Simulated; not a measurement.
**LiTaF6 (R-3): V_F-H, q = 0**

Wanted: the geometry of V_F-H at charge 0 in LiTaF6 (R-3), and the states that it brings. We take a cell of 64 host atoms with 1 F taken out and 1 H put in.

Main program and level: unnamed code; plane-wave PAW DFT, PBEsol; relaxation and single points of a defect supercell.

## Step 1: Starting point

The cell holds 64 atoms: 8 Li, 8 Ta, 47 F and 1 H. Cell: a = 11.134 Å, b = 11.134 Å, c = 11.134 Å, α = 60.0°, β = 60.0°, γ = 60.0°. It derives from LiTaF6 (space group R-3). Nearest the centre at fractional (0.377, 0.570, 0.675): H64 at 0.22 Å, Ta57 at 2.01 Å, Li25 at 2.09 Å, F13 at 2.48 Å, F45 at 2.49 Å, F27 at 2.63 Å, F31 at 2.63 Å, F19 at 3.03 Å.

The host's dielectric constants go in as inputs: 2.05 for the electrons alone, 6.02 with the ions, computed on the host (DFPT, PBEsol).

The cell's shortest repeat is 11.1 Å.

## Step 2: Relaxation, PBEsol

Each atom starts 0.05 Å or so off its site in a random direction. Forces are taken at the zone centre alone.

File q0.relax/input.yaml:

```yaml
crystal:
  lattice:
    - [5.56337613, 3.21201674, 9.09339906]
    - [-5.56337613, 3.21201674, 9.09339906]
    - [0.0, -6.42403338, 9.0933991]
  atoms:
    - { symbol: Li, position: [0.25, 0.25, 0.25] }
    - { symbol: Ta, position: [0.0, 0.0, 0.0] }
    - { symbol: F, position: [0.37582038, 0.12111146, 0.38199156] }
    - { symbol: F, position: [0.12111146, 0.38199156, 0.37582038] }
    - { symbol: F, position: [0.38199156, 0.37582038, 0.12111146] }
    - { symbol: F, position: [0.12417962, 0.37888854, 0.11800844] }
    - { symbol: F, position: [0.37888854, 0.11800844, 0.12417962] }
    - { symbol: F, position: [0.11800844, 0.12417962, 0.37888854] }
    - { symbol: Li, position: [0.25, 0.25, 0.75] }
    - { symbol: Ta, position: [0.0, 0.0, 0.5] }
    - { symbol: F, position: [0.37582038, 0.12111146, 0.88199156] }
    - { symbol: F, position: [0.12111146, 0.38199156, 0.87582038] }
    - { symbol: F, position: [0.38199156, 0.37582038, 0.62111146] }
    - { symbol: F, position: [0.12417962, 0.37888854, 0.61800844] }
    - { symbol: F, position: [0.37888854, 0.11800844, 0.62417962] }
    - { symbol: F, position: [0.11800844, 0.12417962, 0.87888854] }
    - { symbol: Li, position: [0.25, 0.75, 0.25] }
    - { symbol: Ta, position: [0.0, 0.5, 0.0] }
    - { symbol: F, position: [0.37582038, 0.62111146, 0.38199156] }
    - { symbol: F, position: [0.12111146, 0.88199156, 0.37582038] }
    - { symbol: F, position: [0.38199156, 0.87582038, 0.12111146] }
    - { symbol: F, position: [0.12417962, 0.87888854, 0.11800844] }
    - { symbol: F, position: [0.37888854, 0.61800844, 0.12417962] }
    - { symbol: F, position: [0.11800844, 0.62417962, 0.37888854] }
    - { symbol: Li, position: [0.25, 0.75, 0.75] }
    - { symbol: Ta, position: [0.0, 0.5, 0.5] }
    - { symbol: F, position: [0.37582038, 0.62111146, 0.88199156] }
    - { symbol: F, position: [0.12111146, 0.88199156, 0.87582038] }
    - { symbol: F, position: [0.38199156, 0.87582038, 0.62111146] }
    - { symbol: F, position: [0.12417962, 0.87888854, 0.61800844] }
    - { symbol: F, position: [0.11800844, 0.62417962, 0.87888854] }
    - { symbol: Li, position: [0.75, 0.25, 0.25] }
    - { symbol: Ta, position: [0.5, 0.0, 0.0] }
    - { symbol: F, position: [0.87582038, 0.12111146, 0.38199156] }
    - { symbol: F, position: [0.62111146, 0.38199156, 0.37582038] }
    - { symbol: F, position: [0.88199156, 0.37582038, 0.12111146] }
    - { symbol: F, position: [0.62417962, 0.37888854, 0.11800844] }
    - { symbol: F, position: [0.87888854, 0.11800844, 0.12417962] }
    - { symbol: F, position: [0.61800844, 0.12417962, 0.37888854] }
    - { symbol: Li, position: [0.75, 0.25, 0.75] }
    - { symbol: Ta, position: [0.5, 0.0, 0.5] }
    - { symbol: F, position: [0.87582038, 0.12111146, 0.88199156] }
    - { symbol: F, position: [0.62111146, 0.38199156, 0.87582038] }
    - { symbol: F, position: [0.88199156, 0.37582038, 0.62111146] }
    - { symbol: F, position: [0.62417962, 0.37888854, 0.61800844] }
    - { symbol: F, position: [0.87888854, 0.11800844, 0.62417962] }
    - { symbol: F, position: [0.61800844, 0.12417962, 0.87888854] }
    - { symbol: Li, position: [0.75, 0.75, 0.25] }
    - { symbol: Ta, position: [0.5, 0.5, 0.0] }
    - { symbol: F, position: [0.87582038, 0.62111146, 0.38199156] }
    - { symbol: F, position: [0.62111146, 0.88199156, 0.37582038] }
    - { symbol: F, position: [0.88199156, 0.87582038, 0.12111146] }
    - { symbol: F, position: [0.62417962, 0.87888854, 0.11800844] }
    - { symbol: F, position: [0.87888854, 0.61800844, 0.12417962] }
    - { symbol: F, position: [0.61800844, 0.62417962, 0.37888854] }
    - { symbol: Li, position: [0.75, 0.75, 0.75] }
    - { symbol: Ta, position: [0.5, 0.5, 0.5] }
    - { symbol: F, position: [0.87582038, 0.62111146, 0.88199156] }
    - { symbol: F, position: [0.62111146, 0.88199156, 0.87582038] }
    - { symbol: F, position: [0.88199156, 0.87582038, 0.62111146] }
    - { symbol: F, position: [0.62417962, 0.87888854, 0.61800844] }
    - { symbol: F, position: [0.87888854, 0.61800844, 0.62417962] }
    - { symbol: F, position: [0.61800844, 0.62417962, 0.87888854] }
    - { symbol: H, position: [0.390924, 0.561797, 0.655721] }
  host:
    repeats: [2, 2, 2]
    atoms:
      - { symbol: Li, position: [0.5, 0.5, 0.5] }
      - { symbol: Ta, position: [0.0, 0.0, 0.0] }
      # ... 6 more atoms of the perfect host
basis:
  ecutwfc: 420
  xc_grid: 2
hamiltonian:
  xc: pbesol
kpoints:
  mp_grid: { grid: [1, 1, 1] }
scf:
  occupations: { method: fixed }
  max_iter: 80
output:
  forces: true
  charged_corrections:
    epsilon: 2.05
    static_epsilon: 6.02
    defect_position: [0.377305, 0.569513, 0.675165]
relax:
  f_tol: 0.02
  max_steps: 80
  random_displacement: { amplitude: 0.05, seed: 2474 }
checkpoint:
  write: "../q0.relax.run"
  compress: false
  write_wavefunctions: true
  write_every: 100000
```

Started as:

```console
dft run input.yaml --threads 4 --pin off --max-ram 6594MiB --backend cpu --events-out ev --progress --plain --runs-dir out
```

Numbers of over 12 decimals in the logs are rounded to 6 here.

The log of the run:

```text
[... repeated set-up lines and file paths are left out, and long positions are rounded to six places ...]
Engine: dft, aarch64-unknown-linux-gnu
Pseudopotentials: kind: paw
Pseudopotential: Li, paw, valence charge 3, recommended cutoff 420 eV (normal), Li.paw
Pseudopotential: Ta, paw, valence charge 13, recommended cutoff 420 eV (normal), Ta.paw
Pseudopotential: F, paw, valence charge 7, recommended cutoff 420 eV (normal), F.paw
Pseudopotential: H, paw, valence charge 1, recommended cutoff 420 eV (normal), H.paw
Functional definition: PBEsol
  exchange = pbesol_x
  correlation = pbesol_c
Crystal: 64 atoms, lattice volume = 974.976 Å³
Basis set: ecut = 420 eV, 19063 PW (Γ), exchange–correlation on 150×150×150 points (8 copies of the dense FFT grid, shifted against one another)
Bands: 293, of which v1, the nominal top of the filled ones, is band 229 counted from 1 (228 counted from 0)
Symmetry: 1 space group operations
k-points: 1
Non-local potential: Li, projectors of the file, l = 0: 3, l = 1: 2, l = 2: 1
Non-local potential: Ta, projectors of the file, l = 0: 3, l = 1: 2, l = 2: 2, l = 3: 1
Non-local potential: F, projectors of the file, l = 0: 2, l = 1: 2, l = 2: 1
Non-local potential: H, projectors of the file, l = 0: 2, l = 1: 1
PAW form: soft (Blöchl's): semilocal exchange-correlation on the pseudo side does not see the compensation charge
PAW frozen core: Ta, regenerated for the run's functional, and the local potential with it (the file was generated under x = pbe(κ = 0.804, μ = 0.219515), c = pbe(β = 0.066725))
PAW frozen core: F, regenerated for the run's functional, and the local potential with it (the file was generated under x = pbe(κ = 0.804, μ = 0.219515), c = pbe(β = 0.066725))
PAW one-centre angular grid: Li, 110 points (default); XC on 64 Gauss nodes
PAW one-centre angular grid: Ta, 590 points (default); XC on 64 Gauss nodes
PAW one-centre angular grid: F, 110 points (default); XC on 64 Gauss nodes
PAW one-centre angular grid: H, 110 points (default); XC on 64 Gauss nodes
Initial density: superposition of atomic densities (neutral atoms: chi_scale 0, normalization atom), corrected by the library's trained network
Initial wavefunctions: pseudopotential atomic-orbital guess
Functional: x = pbesol(κ = 0.804, μ = 0.123457), c = pbesol(β = 0.046)
SCF iter   1: F=—  HF=-117782.921548 eV  |F-HF|=—  |Δ(HF+E_count)|=         —  Δρ=1.27e-2  dr2=1.11e0  ethr=1.77e-3  ⟨swp⟩=4.0  Hψ=859  notcnv=0  defer=54
preconditioner: auto → Resta (q_TF=auto, 2.405 Å⁻¹)  ε∞=3.2  [insulator: Δε(μ)=3.746 eV  Ē_g=15.465 eV  n_scr=258 (ndim 8)  ℏωp=23.1 eV  f_vac=0.282  ε∞_Penn≈3.2]
SCF iter   2: F=—  HF=-117782.659200 eV  |F-HF|=—  |Δ(HF+E_count)|=   2.62e-1  Δρ=3.35e-3  dr2=7.51e-2  ethr=2.42e-4  ⟨swp⟩=2.0  Hψ=468  notcnv=0  defer=59
SCF iter   3: F=—  HF=-117782.640425 eV  |F-HF|=—  |Δ(HF+E_count)|=   1.88e-2  Δρ=9.14e-4  dr2=7.06e-3  ethr=1.64e-5  ⟨swp⟩=3.0  Hψ=425  notcnv=0  defer=62
SCF iter   4: F=—  HF=-117782.640137 eV  |F-HF|=—  |Δ(HF+E_count)|=   2.88e-4  Δρ=3.01e-4  dr2=8.43e-4  ethr=1.54e-6  ⟨swp⟩=2.0  Hψ=465  notcnv=0  defer=62
SCF iter   5: F=—  HF=-117782.640043 eV  |F-HF|=—  |Δ(HF+E_count)|=   9.34e-5  Δρ=1.50e-4  dr2=2.27e-4  ethr=1.84e-7  ⟨swp⟩=2.0  Hψ=428  notcnv=0  defer=62
SCF iter   6: F=—  HF=-117782.640041 eV  |F-HF|=—  |Δ(HF+E_count)|=   1.91e-6  Δρ=3.65e-5  dr2=1.98e-5  ethr=4.96e-8  ⟨swp⟩=2.0  Hψ=399  notcnv=0  defer=62
SCF iter   7: F=-117782.640048 eV  HF=-117782.640048 eV  |F-HF|=4.25e-7  |Δ(HF+E_count)|=   6.56e-6  Δρ=1.95e-5  dr2=4.20e-6  ethr=2.18e-9  ⟨swp⟩=4.0  Hψ=888  notcnv=0
SCF 1 converged in 7 iterations: F = -117782.640048 eV  dr2 = 4.20e-6
  greatest PAW one-centre occupation: 1.000 electrons in one spin orbital (limit 2), on the Ta atom at site 48 (counted from 0), in its partial waves of l = 0
relax step   1: F+E_penalty+E_count = -117782.64004823 eV  Δ(F+E_penalty+E_count) = +0.000e0 eV  max|allowed force component| = 2.625e0 eV/Å  Δτ_max = 0.0000 Å  (7 SCF iters, dr2 threshold 1.00e-5 eV, accepted)
[... the SCF cycles and remarks between the steps are left out from here to the last step ...]
relax step   2: F+E_penalty+E_count = -117783.81937267 eV  Δ(F+E_penalty+E_count) = -1.179e0 eV  max|allowed force component| = 1.011e0 eV/Å  Δτ_max = 0.1948 Å  (6 SCF iters, dr2 threshold 1.00e-4 eV, accepted)
relax step   3: F+E_penalty+E_count = -117784.02442124 eV  Δ(F+E_penalty+E_count) = -2.050e-1 eV  max|allowed force component| = 1.967e-1 eV/Å  Δτ_max = 0.1942 Å  (6 SCF iters, dr2 threshold 6.39e-5 eV, accepted)
relax step   4: F+E_penalty+E_count = -117784.06468762 eV  Δ(F+E_penalty+E_count) = -4.027e-2 eV  max|allowed force component| = 1.579e-1 eV/Å  Δτ_max = 0.1215 Å  (7 SCF iters, dr2 threshold 2.42e-6 eV, accepted)
relax step   5: F+E_penalty+E_count = -117784.06844459 eV  Δ(F+E_penalty+E_count) = -3.757e-3 eV  max|allowed force component| = 2.968e-2 eV/Å  Δτ_max = 0.0270 Å  (6 SCF iters, dr2 threshold 1.56e-6 eV, accepted)
SCF iter   1: F=—  HF=-117784.066940 eV  |F-HF|=—  |Δ(HF+E_count)|=         —  Δρ=2.95e-4  dr2=4.10e-4  ethr=8.58e-7  ⟨swp⟩=5.0  Hψ=572  notcnv=0  defer=62
SCF iter   2: F=—  HF=-117784.066879 eV  |F-HF|=—  |Δ(HF+E_count)|=   6.11e-5  Δρ=1.48e-4  dr2=9.54e-5  ethr=8.96e-8  ⟨swp⟩=2.0  Hψ=307  notcnv=0  defer=58
SCF iter   3: F=—  HF=-117784.068800 eV  |F-HF|=—  |Δ(HF+E_count)|=   1.92e-3  Δρ=6.31e-5  dr2=2.65e-5  ethr=2.08e-8  ⟨swp⟩=2.0  Hψ=467  notcnv=0  defer=47
SCF iter   4: F=—  HF=-117784.068794 eV  |F-HF|=—  |Δ(HF+E_count)|=   5.12e-6  Δρ=1.07e-5  dr2=1.28e-6  ethr=5.79e-9  ⟨swp⟩=2.0  Hψ=434  notcnv=0  defer=47
SCF iter   5: F=—  HF=-117784.068795 eV  |F-HF|=—  |Δ(HF+E_count)|=   2.24e-7  Δρ=3.27e-6  dr2=1.08e-7  ethr=2.80e-10  ⟨swp⟩=2.0  Hψ=466  notcnv=0  defer=47
SCF iter   6: F=-117784.068795 eV  HF=-117784.068795 eV  |F-HF|=3.84e-8  |Δ(HF+E_count)|=   5.57e-8  Δρ=2.94e-6  dr2=6.45e-8  ethr=2.18e-11  ⟨swp⟩=4.0  Hψ=887  notcnv=0
SCF 6 converged in 6 iterations: F = -117784.068795 eV  dr2 = 6.45e-8
relax step   6: F+E_penalty+E_count = -117784.06879471 eV  Δ(F+E_penalty+E_count) = -3.501e-4 eV  max|allowed force component| = 9.290e-3 eV/Å  Δτ_max = 0.0054 Å  (6 SCF iters, accepted)
NSCF: frozen V_eff on 1 k-points
the band table was solved once a step of the walk had ended and its energy, with any forces and stress, was formed, with the checks that follow a solve (1229 applications of the Hamiltonian). They found nothing against the state; [...]
SCF converged after 6 iterations
Free energy (F): -117784.068795 eV
Harris-Foulkes:  -117784.068795 eV  (|F-HF|=3.84e-8)
Internal energy: -117784.068795 eV  (E = F + TS)
E sigma→0 (E₀):  -117784.068795 eV
Fermi energy:    1.239437 eV
--- Per-component energies (eV) ---
  E_band       = -6037.098444
  E_kinetic    = 12737.342795
  E_local      = -47233.898016  (includes V_loc(G=0)·N_el)
  E_nonlocal   = 3337.850132
  E_hartree    = 17851.407887
  E_xc         = -5492.721746
  E_vxc        = -6473.139389  (∫ρ·V_xc dr)
  E_paw        = -75439.698650  (= ΣΔE_a)
  E_vpaw       = -4108.164809  (= ΣTr[D̂ρ^β])
  E_aug_tail   = 0.096174  (compensation charges beyond the density's cutoff)
  E_ewald      = -23548.151346
  E_core_change = 3.703976  (= ΣΔE_core)
  E_smearing   = -0.000000  (= −TS)
  E_closure    = -0.000000  (closes the sum)
  Σ components = -117784.068795   (vs F -117784.068795, Δ=0.00e0)
--- Forces (eV/Å), atoms counted from 1 ---
  atom   1  Li    -0.00011775     0.00124228     0.00077210
  atom   2  Ta     0.00351982     0.00452236    -0.00210312
  [... 10 atoms left out ...]
  atom  13  F     -0.00012844     0.00064286     0.00141171
  [... 5 atoms left out ...]
  atom  19  F     -0.00048215     0.00048586    -0.00097475
  [... 5 atoms left out ...]
  atom  25  Li    -0.00306237    -0.00036858     0.00201408
  [... 1 atom left out ...]
  atom  27  F     -0.00049745     0.00262281    -0.00207719
  [... 1 atom left out ...]
  atom  29  F      0.00023028    -0.00113440    -0.00120563
  [... 1 atom left out ...]
  atom  31  F      0.00219221     0.00307985     0.00081584
  [... 13 atoms left out ...]
  atom  45  F     -0.00523845    -0.00077862    -0.00041019
  [... 9 atoms left out ...]
  atom  55  F      0.00040142    -0.00238208     0.00021373
  [... 1 atom left out ...]
  atom  57  Ta     0.00928989     0.00243696    -0.00134708
  [... 6 atoms left out ...]
  atom  64  H     -0.00503373    -0.00312757     0.00399710
  max |Σ_I F_I| component: 5.03e-5 eV/Å
--- Band table (eV) ---
  k-point 0: bands = ["-67.1699", "-67.1591", "-67.1588", "-67.1499", [... 285 left out ...] "12.0840", "12.2933", "12.2985", "12.2994"]
--- Relaxed structure (6 steps of the walk, 6 accepted, 0 SCFs on fresh bases) ---
  F+E_penalty+E_count = -117784.06879471 eV   max|allowed force component| = 9.290e-3 eV/Å
  atoms:
    - { symbol: Li, position: [0.249347, 0.249186, 0.250413] }
    - { symbol: Ta, position: [-0.000916, -0.000252, 0.000476] }
    [... 10 atoms left out ...]
    - { symbol: F, position: [0.379607, 0.378368, 0.623227] }
    [... 5 atoms left out ...]
    - { symbol: F, position: [0.370765, 0.624774, 0.388028] }
    [... 5 atoms left out ...]
    - { symbol: Li, position: [0.247972, 0.751013, 0.751600] }
    [... 1 atom left out ...]
    - { symbol: F, position: [0.375275, 0.621120, 0.881313] }
    [... 1 atom left out ...]
    - { symbol: F, position: [0.383143, 0.872613, 0.618903] }
    [... 1 atom left out ...]
    - { symbol: F, position: [0.117693, 0.624077, 0.879940] }
    [... 13 atoms left out ...]
    - { symbol: F, position: [0.620103, 0.382303, 0.620399] }
    [... 9 atoms left out ...]
    - { symbol: F, position: [0.610727, 0.628899, 0.385241] }
    [... 1 atom left out ...]
    - { symbol: Ta, position: [0.499727, 0.499338, 0.499685] }
    [... 6 atoms left out ...]
    - { symbol: H, position: [0.383316, 0.608848, 0.621762] }
```

Elapsed: 33 s, on 4 threads of Arm Neoverse V2, shared host; peak memory 1.2 GiB; 2 min of CPU time.

The steps of the relaxation:

| step | energy less that of the first step (eV) | largest force component (eV/Å) |
| --- | --- | --- |
| 1 | 0.0000 | 2.6249 |
| 2 | -1.1793 | 1.0113 |
| 3 | -1.3844 | 0.1967 |
| 4 | -1.4246 | 0.1579 |
| 5 | -1.4284 | 0.0297 |
| 6 | -1.4287 | 0.0093 |

The atoms that moved most (Å, from the sites as typed, ahead of the random displacement, the mean shift of all atoms taken out):

| atom | dx | dy | dz | length |
| --- | --- | --- | --- | --- |
| H64 | -0.297 | 0.346 | 0.056 | 0.460 |
| F55 | -0.060 | -0.048 | 0.040 | 0.087 |
| F19 | -0.042 | -0.042 | 0.048 | 0.076 |
| F35 | 0.031 | 0.037 | -0.021 | 0.052 |
| F29 | 0.031 | 0.009 | -0.033 | 0.046 |
| F45 | -0.035 | -0.016 | 0.022 | 0.044 |
| F38 | 0.016 | -0.034 | -0.010 | 0.039 |
| F30 | 0.033 | -0.003 | -0.020 | 0.039 |

The largest force component ends at 0.0093 eV/Å, within the tolerance of 0.02 eV/Å. The energy fell by 1.43 eV, counted from the randomly displaced start.

Neighbours of the ideal centre at the end:

| atom | distance (Å) |
| --- | --- |
| H64 | 0.528 |
| Ta57 | 2.020 |
| Li25 | 2.112 |
| F45 | 2.450 |
| F13 | 2.455 |
| F27 | 2.618 |
| F31 | 2.637 |
| F55 | 2.966 |
| F19 | 2.970 |

Neighbours of the added atoms: H64: Ta57 1.82, Li25 2.14, F13 2.58 Å.

[end of part 1 of 2]

[Logs are printed without paths, hosts, clocks, repeated set-up lines and the standing remarks that a program may print on its own settings, such as how far it seeks lower states.]

[Hosts, paths, dates, database ids (printed as entryN), source tags and the programs' standing remarks are cut or masked in the printed files.]

[A defect's name tells the site on which it was built; relaxed atoms can leave that site.]

[For some hosts the program warned that the k-mesh of the response run may be too coarse for force constants and the static dielectric constant; such warnings are not shown here.]
